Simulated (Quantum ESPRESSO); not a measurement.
Records of electronic-structure calculations.

### PbF2 (Fluorocronite): zone-centre phonons

The structure is cubic, space group Fm-3m (No. 225). Conventional cell: a = 5.805 Å, b = 5.805 Å, c = 5.805 Å, α = 90.00°, β = 90.00°, γ = 90.00°. Nearest to Pb lie 8 F at 2.51 Å. Nearest to F lie 4 Pb at 2.51 Å. Farther neighbours and most contacts between anions are not listed.

| Quantity | Value |
| --- | --- |
| method | DFT LDA, scalar-relativistic, plane waves, GBRV ultrasoft pseudopotentials |
| program | Quantum ESPRESSO 7.5 |
| settings of one run | cutoff 55 Ry, 8×8×8 k-mesh, fixed occupations, response threshold 1.00e-18, field response on, q point (0, 0, 0) |
| notes | The database entry behind the starting cell differs from later determinations by our own check (0.1 to 0.3 % short, probably kX units). These are harmonic frequencies at zero temperature: anharmonic shifts and linewidths and thermal expansion are left out. Spin-orbit coupling is left out, which can matter for the heavy elements here. |
| space group after relaxation | Fm-3m |
| volume per atom | 16.3 Å³ |
| gap on the k-mesh | 4.24 eV |
| highest optical zone-centre mode (no LO-TO term) | 260.9 cm⁻¹ |
| lowest optical zone-centre mode | 125.7 cm⁻¹ |
| highest mode moved by the LO-TO term | 333.3 cm⁻¹ |
| mean high-frequency dielectric constant | 3.46 |
| largest Born charge in size (third of the trace) | 3.24 e |
| mean static dielectric constant | 24.3 |
| imaginary optical modes at the zone centre (no q mesh in this session) | none |

At the LDA level the optical modes of PbF2 (Fluorocronite) at the zone centre (no LO-TO term) run from 126 to 261 cm⁻¹. Along the directions run, the highest mode that the macroscopic field moves lies at 333 cm⁻¹.

Wall times in the study that this comes from, which may hold more runs than are used here (LDA, PbF2, 3 atoms), on shared hosts:

| program | run | k-mesh | cutoff | hardware | runs | wall time |
| --- | --- | --- | --- | --- | --- | --- |
| Quantum ESPRESSO's pw.x | SCF | 6×6×6 | 55 Ry | 4 MPI ranks of Arm Neoverse V1 | 1 | 4.7 s |
| Quantum ESPRESSO's pw.x | cell relaxation | 6×6×6 | 66 Ry | 4 MPI ranks of Arm Neoverse V1 | 1 | 52 s |
| Quantum ESPRESSO's pw.x | SCF | 8×8×8 | 55 Ry | 4 MPI ranks of Arm Neoverse V1 | 5 | 10 to 13 s each |
| Quantum ESPRESSO's ph.x | phonons by linear response | 8×8×8 | 55 Ry | 4 MPI ranks of Arm Neoverse V1 | 5 | 3.2 to 3.8 min each |
| Quantum ESPRESSO's dynmat.x | zone-centre modes, IR and Raman | 8×8×8 | 55 Ry | 1 thread of Arm Neoverse V1 | 2 | 0.44 to 0.45 s each |

Each time is that of one step. Some steps read the files of earlier runs, which need not all be listed here.

[Hosts, paths, dates, database ids (printed as entryN), source tags and the programs' standing remarks are cut or masked in the printed files.]
